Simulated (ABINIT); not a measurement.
## Quasiparticle gap of MgO (P6_3mc) in ABINIT

Aim: the G0W0 gap of MgO (P6_3mc) on LDA, step by step.

Method: LDA and many-body steps on it, plane waves, in ABINIT 10.8.3.

## (1) Set-up

It takes space group P6_3mc (No. 186, hexagonal). Conventional cell: a = 3.308 Å, b = 3.308 Å, c = 4.983 Å, α = 90.00°, β = 90.00°, γ = 120.00°. Mg has 4 O at 1.97 to 1.99 Å nearest. Nearest to O lie 4 Mg at 1.97 to 1.99 Å. Farther neighbours and most contacts between anions are not listed.

As a file:

```cif
data_structure
_symmetry_space_group_name_H-M 'P6_3mc'
_symmetry_Int_Tables_number 186
_cell_length_a 3.3078
_cell_length_b 3.3078
_cell_length_c 4.9829
_cell_angle_alpha 90.000
_cell_angle_beta 90.000
_cell_angle_gamma 120.000
_cell_volume 47.22
loop_
_atom_site_label
_atom_site_type_symbol
_atom_site_symmetry_multiplicity
_atom_site_Wyckoff_symbol
_atom_site_fract_x
_atom_site_fract_y
_atom_site_fract_z
_atom_site_occupancy
Mg1 Mg 2 b 0.33333 0.66667 0.00216 1
O1 O 2 b 0.33333 0.66667 0.40244 1
```

The cell and positions are those that the Materials Project relaxed with its own functionals (PBE, PBE+U or r2SCAN), kept fixed. This is not the form that MgO usually takes at ambient conditions.

## (2) Ground state

This step: ABINIT 10.8.3; DFT, LDA, plane waves, norm-conserving pseudopotentials.

The ground-state density comes first.

run.abi reads:

```
acell 3*1.0 Angstrom
rprim 
  3.307786986490 0.000000000027 0.000000000000
  -1.653893493269 2.864627560595 0.000000000000
  0.000000000000 0.000000000000 4.982881670000
ntypat 2
znucl 12 8
natom 4
typat 1 1 2 2
xred 
  0.333333333333 0.666666666667 0.002159740000
  0.666666666667 0.333333333333 0.502159740000
  0.333333333333 0.666666666667 0.402440260000
  0.666666666667 0.333333333333 0.902440260000
pp_dirpath "pseudos"
pseudos "Mg.upf, O.upf"
ecut 38
ngkpt 6 6 4
nshiftk 1
shiftk 0 0 0
kptopt 1
chksymbreak 0
nband 22
occopt 1
tolvrs 1e-10
nstep 60
prtwf 0
indata_prefix "in"
outdata_prefix "out"
tmpdata_prefix "tmp"
```

The run is started by

```sh
$ OMP_NUM_THREADS=1 mpirun -n 4 abinit run.abi > log
```

Numbers of over 12 decimals in the logs are rounded to 6 here.

Log:

```text
.Version 10.8.3 of ABINIT. v10.8.2 released Aug 2026.

 Symmetries : space group P6_3 m c (#186); Bravais hP (primitive hexag.)
================================================================================
 Values of the parameters that define the memory need of the present run
     intxc =       0    ionmov =       0      iscf =       7    lmnmax =       5
     lnmax =       5     mgfft =      54  mpssoang =       3    mqgrid =    3001
     natom =       4  nloc_mem =       1    nspden =       1   nspinor =       1
    nsppol =       1      nsym =      12    n1xccc =    2501    ntypat =       2
    occopt =       1   xclevel =       1
-    mband =          22        mffmem =           1         mkmem =           6
       mpw =        3588          nfft =       69984          nkpt =          21
================================================================================
  Rough estimation (10% accuracy) of disk space for files :
================================================================================

--------------------------------------------------------------------------------
------------- Echo of variables that govern the present computation ------------
--------------------------------------------------------------------------------
 -outvars: echo values of preprocessed input variables --------
            acell      1.8897261259E+00  1.8897261259E+00  1.8897261259E+00 Bohr

      chksymbreak           0
             ecut      3.80000000E+01 Hartree
-          fftalg         312

              ixc       -1012
              kpt      0.00000000E+00  0.00000000E+00  0.00000000E+00
                       1.66666667E-01  0.00000000E+00  0.00000000E+00
                       3.33333333E-01  0.00000000E+00  0.00000000E+00
                       5.00000000E-01  0.00000000E+00  0.00000000E+00
                       1.66666667E-01  1.66666667E-01  0.00000000E+00
                       3.33333333E-01  1.66666667E-01  0.00000000E+00
                       3.33333333E-01  3.33333333E-01  0.00000000E+00
                       0.00000000E+00  0.00000000E+00  2.50000000E-01
                       1.66666667E-01  0.00000000E+00  2.50000000E-01
   [... 10 further rows ...]
                       3.33333333E-01  1.66666667E-01  5.00000000E-01
                       3.33333333E-01  3.33333333E-01  5.00000000E-01
         kptrlatt        6    0    0      0    6    0      0    0    4
          kptrlen      3.75048689E+01
P           mkmem           6
            natom           4
            nband          22
            ngfft          36      36      54
             nkpt          21
            nstep          60
             nsym          12
           ntypat           2
              occ      2.000000  2.000000  2.000000  2.000000  2.000000  2.000000
                       2.000000  2.000000  2.000000  2.000000  2.000000  2.000000
                       2.000000  2.000000  2.000000  2.000000  0.000000  0.000000
                       0.000000  0.000000  0.000000  0.000000
            prtwf           0
            rprim      3.3077869865E+00  2.7000000000E-11  0.0000000000E+00
[...]
spgroup         186

           tolvrs      1.00000000E-10

             xred      3.3333333333E-01  6.6666666667E-01  2.1597400000E-03
[...]
znucl       12.00000    8.00000

================================================================================

 chkinp: Checking input parameters for consistency.

================================================================================
== DATASET  1 ==================================================================
-   mpi_nproc: 4, omp_nthreads: 1 (-1 if OMP is not activated)

--- !DatasetInfo
iteration_state: {dtset: 1, }
dimensions: {natom: 4, nkpt: 21, mband: 22, nsppol: 1, nspinor: 1, nspden: 1, mpw: 3588, }
cutoff_energies: {ecut:  38.0, pawecutdg:  -1.0, }
electrons: {nelect:   3.20000000E+01, charge:   0.00000000E+00, occopt:   1.00000000E+00, tsmear:   1.00000000E-02, }

 Real(R)+Recip(G) space primitive vectors, cartesian coordinates (Bohr,Bohr^-1):
 R(1)=  6.2508115  0.0000000  0.0000000  G(1)=  0.1599792  0.0923641  0.0000000
 R(2)= -3.1254057  5.4133615  0.0000000  G(2)=  0.0000000  0.1847281  0.0000000
 R(3)=  0.0000000  0.0000000  9.4162817  G(3)=  0.0000000  0.0000000  0.1061990
 Unit cell volume ucvol=  3.1862722E+02 bohr^3
 Angles (23,13,12)=  9.00000000E+01  9.00000000E+01  1.20000000E+02 degrees

 getcut: wavevector=  0.0000  0.0000  0.0000  ngfft=  36  36  54
         ecut(hartree)=     38.000   => boxcut(ratio)=   2.06660

--- Pseudopotential description ------------------------------------------------
- Mg Generated using ONCVPSP code by D. R. Hamann
- 12.00000  10.00000  180309                  znucl, zion, pspdat
12 -1012 1 -1 1510                            pspcod,pspxc,lmax,lloc,mmax
     nproj     2     2     0
  pspatm : epsatm=    9.23542517
         --- l  ekb(1:nproj) -->
[...]
pspatm: atomic psp has been read  and splines computed

- O Generated using ONCVPSP code by D. R. Hamann
-  8.00000   6.00000  201201                  znucl, zion, pspdat
12 -1012 2 -1 926                             pspcod,pspxc,lmax,lloc,mmax
     nproj     2     2     1
  pspatm : epsatm=    6.27558587
[...]
tolerances: {tolvrs: 1.00E-10, }

     iter   Etot(hartree)      deltaE(h)  residm     vres2
 ETOT  1  -151.45498936456    -1.515E+02 1.254E-01 9.328E+02
 ETOT  2  -151.41701801720     3.797E-02 1.612E-02 1.122E+03
 ETOT  3  -151.80808471028    -3.911E-01 1.018E-02 1.636E+01
 ETOT  4  -151.81308592453    -5.001E-03 1.237E-03 5.812E-01
 ETOT  5  -151.81324690512    -1.610E-04 6.108E-04 1.496E-02
 ETOT  6  -151.81324958436    -2.679E-06 2.930E-04 2.959E-03
 ETOT  7  -151.81325040815    -8.238E-07 1.851E-04 1.289E-05
 ETOT  8  -151.81325041147    -3.323E-09 8.275E-05 2.693E-07
 ETOT  9  -151.81325041156    -8.569E-11 4.780E-05 3.268E-09
 ETOT 10  -151.81325041156    -5.400E-13 2.077E-05 3.422E-10
 ETOT 11  -151.81325041156    -3.126E-12 1.161E-05 1.160E-11

 At SCF step   11       vres2   =  1.16E-11 < tolvrs=  1.00E-10 =>converged.

 Cartesian components of stress tensor (hartree/bohr^3)
  sigma(1 1)=  1.84772402E-04  sigma(3 2)=  0.00000000E+00
  sigma(2 2)=  1.84772402E-04  sigma(3 1)=  0.00000000E+00
  sigma(3 3)=  1.69018262E-04  sigma(2 1)=  2.14737529E-15

--- !ResultsGS
iteration_state: {dtset: 1, }
comment   : Summary of ground state results
lattice_vectors:
- [  6.2508115,   0.0000000,   0.0000000, ]
- [ -3.1254057,   5.4133615,   0.0000000, ]
- [  0.0000000,   0.0000000,   9.4162817, ]
lattice_lengths: [   6.25081,    6.25081,    9.41628, ]
lattice_angles: [ 90.000,  90.000, 120.000, ] # degrees, (23, 13, 12)
lattice_volume:   3.1862722E+02
convergence: {deltae: -3.126E-12, res2:  1.160E-11, residm:  1.161E-05, diffor: null, }
etotal    :  -1.51813250E+02
entropy   :   0.00000000E+00
fermie    :   7.30644150E-02
cartesian_stress_tensor: # hartree/bohr^3
- [  1.84772402E-04,   2.14737529E-15,   0.00000000E+00, ]
- [  2.14737529E-15,   1.84772402E-04,   0.00000000E+00, ]
- [  0.00000000E+00,   0.00000000E+00,   1.69018262E-04, ]
pressure_GPa:  -5.2817E+00
xred      :
- [  3.3333E-01,   6.6667E-01,   2.1597E-03, Mg]
- [  6.6667E-01,   3.3333E-01,   5.0216E-01, Mg]
- [  3.3333E-01,   6.6667E-01,   4.0244E-01,  O]
- [  6.6667E-01,   3.3333E-01,   9.0244E-01,  O]
cartesian_forces: # hartree/bohr
- [ -3.36536958E-31,   3.30309495E-30,   7.36700197E-04, ]
- [  1.00961087E-30,   5.63469139E-30,   7.36700197E-04, ]
- [ -1.68268479E-30,  -5.24609198E-30,  -7.36700197E-04, ]
- [  1.00961087E-30,  -3.69169436E-30,  -7.36700197E-04, ]
force_length_stats: {min:   7.36700197E-04, max:   7.36700197E-04, mean:   7.36700197E-04, }

 Integrated electronic density in atomic spheres:
 ------------------------------------------------
 Atom  Sphere_radius  Integrated_density
[...]
4        2.00000          6.25429356
================================================================================

 ----iterations are completed or convergence reached----

 Mean square residual over all n,k,spin=   56.544E-09; max=  11.612E-06
 reduced coordinates (array xred) for    4 atoms
       0.333333333333      0.666666666667      0.002159740000
       0.666666666667      0.333333333333      0.502159740000
       0.333333333333      0.666666666667      0.402440260000
       0.666666666667      0.333333333333      0.902440260000
 rms dE/dt=  4.0052E-03; max dE/dt=  6.9916E-03; dE/dt below (all hartree)
    1       0.000000000000      0.000000000000     -0.006882381301
    2       0.000000000000      0.000000000000     -0.006882381301
    3       0.000000000000      0.000000000000      0.006991571830
    4       0.000000000000      0.000000000000      0.006991571830

 cartesian coordinates (angstrom) at end:
    1     -1.6e-11     1.909752     0.010762
    2      1.653893     0.954876     2.502203
    3     -1.6e-11     1.909752     2.005312
    4      1.653893     0.954876     4.496753

 cartesian forces (hartree/bohr) at end:
    1     -0.000000     0.000000     0.0007367
    2      0.000000     0.000000     0.0007367
    3     -0.000000    -0.000000    -0.0007367
    4      0.000000    -0.000000    -0.0007367
 frms,max,avg= 4.2533406E-04 7.3670020E-04   0.000E+00  0.000E+00 -5.798E-06 h/b

 cartesian forces (eV/Angstrom) at end:
    1     -0.000000     0.000000     0.037883
    2      0.000000     0.000000     0.037883
    3     -0.000000    -0.000000    -0.037883
    4      0.000000    -0.000000    -0.037883
 frms,max,avg= 2.1871557E-02 3.7882647E-02   0.000E+00  0.000E+00 -2.981E-04 e/A
 length scales=  1.889726125908  1.889726125908  1.889726125908 bohr
              =  1.000000000000  1.000000000000  1.000000000000 angstroms
 prteigrs : about to open file out_EIG
 Fermi (or HOMO) energy (hartree) =   0.07306   Average Vxc (hartree)=  -0.38801
 Eigenvalues (hartree) for nkpt=  21  k points:
 kpt#   1, nband= 22, wtk=  0.00694, kpt=  0.0000  0.0000  0.0000 (reduced coord)
  -2.53961   -2.53944   -1.34521   -1.34336   -1.34308   -1.34308   -1.34274   -1.34274
  -0.51235   -0.48025   -0.04923    0.04396    0.04396    0.05667    0.05667    0.07306
   0.19725    0.37936    0.44647    0.58291    0.58291    0.65718
 prteigrs : prtvol=0 or 1, do not print more k-points.

--- !EnergyTerms
iteration_state     : {dtset: 1, }
comment             : Components of total free energy in Hartree
kinetic             :  9.01996613008330E+01
hartree             :  4.93489115375277E+01
xc                  : -2.38160680521000E+01
Ewald energy        : -8.35302083942087E+01
psp_core            :  3.11556778602325E+00
local_psp           : -1.45291583662518E+02
non_local_psp       : -4.18395309271213E+01
total_energy        : -1.51813250411564E+02
total_energy_eV     : -4.13104899420691E+03
band_energy         : -2.80153133508001E+01

 Cartesian components of stress tensor (hartree/bohr^3)
  sigma(1 1)=  1.84772402E-04  sigma(3 2)=  0.00000000E+00
  sigma(2 2)=  1.84772402E-04  sigma(3 1)=  0.00000000E+00
  sigma(3 3)=  1.69018262E-04  sigma(2 1)=  2.14737529E-15

-Cartesian components of stress tensor (GPa)         [Pressure= -5.2817E+00 GPa]
- sigma(1 1)=  5.43619175E+00  sigma(3 2)=  0.00000000E+00
- sigma(2 2)=  5.43619174E+00  sigma(3 1)=  0.00000000E+00
- sigma(3 3)=  4.97268896E+00  sigma(2 1)=  6.31779622E-11

== END DATASET(S) ==============================================================
================================================================================

 -outvars: echo values of variables after computation  --------
           etotal     -1.5181325041E+02
            nband          22
             nkpt          21
          spgroup         186
 [... the other variables as echoed above ...]

 Calculation completed.
```

It took 19 s on 4 MPI ranks of Arm Neoverse V1, shared host; peak memory 0.31 GiB.

This step gave:

| Property | Result |
| --- | --- |
| total energy | -4131.0490 eV |
| gap | 3.379 eV |
| k of the valence top | 0, 0, 0 |
| k of the conduction bottom | 0, 0, 0 |
| least direct gap | 3.379 eV |
| pressure | -5.282 GPa |

The gap is direct, at Γ.

The cutoff was set for levels, not for stress, so the pressure can be off by some GPa.

(Part 1 of 3 ends here.)

[Paths, hosts, dates, memory and timing lines, banners, echoed tables and standing remarks are left out of the program output.]

[Logs are printed without paths, hosts, clocks, repeated set-up lines and the standing remarks that a program may print on its own settings, such as how far it seeks lower states.]

[Runs of the session that timed out or met a known fault of the program may be left out.]

[Hosts, paths, dates, database ids (printed as entryN), source tags and the programs' standing remarks are cut or masked in the printed files.]

[G0W0 gaps are taken among the corrected bands and points alone; a level outside them can change the order at an edge.]

[Where the unnamed code stands beside ABINIT at settings called matched, ABINIT's density can come from a denser mesh and the files from another edition; pairs whose starting gaps differed by over 0.03 eV were left out, so agreement reads better than it is.]
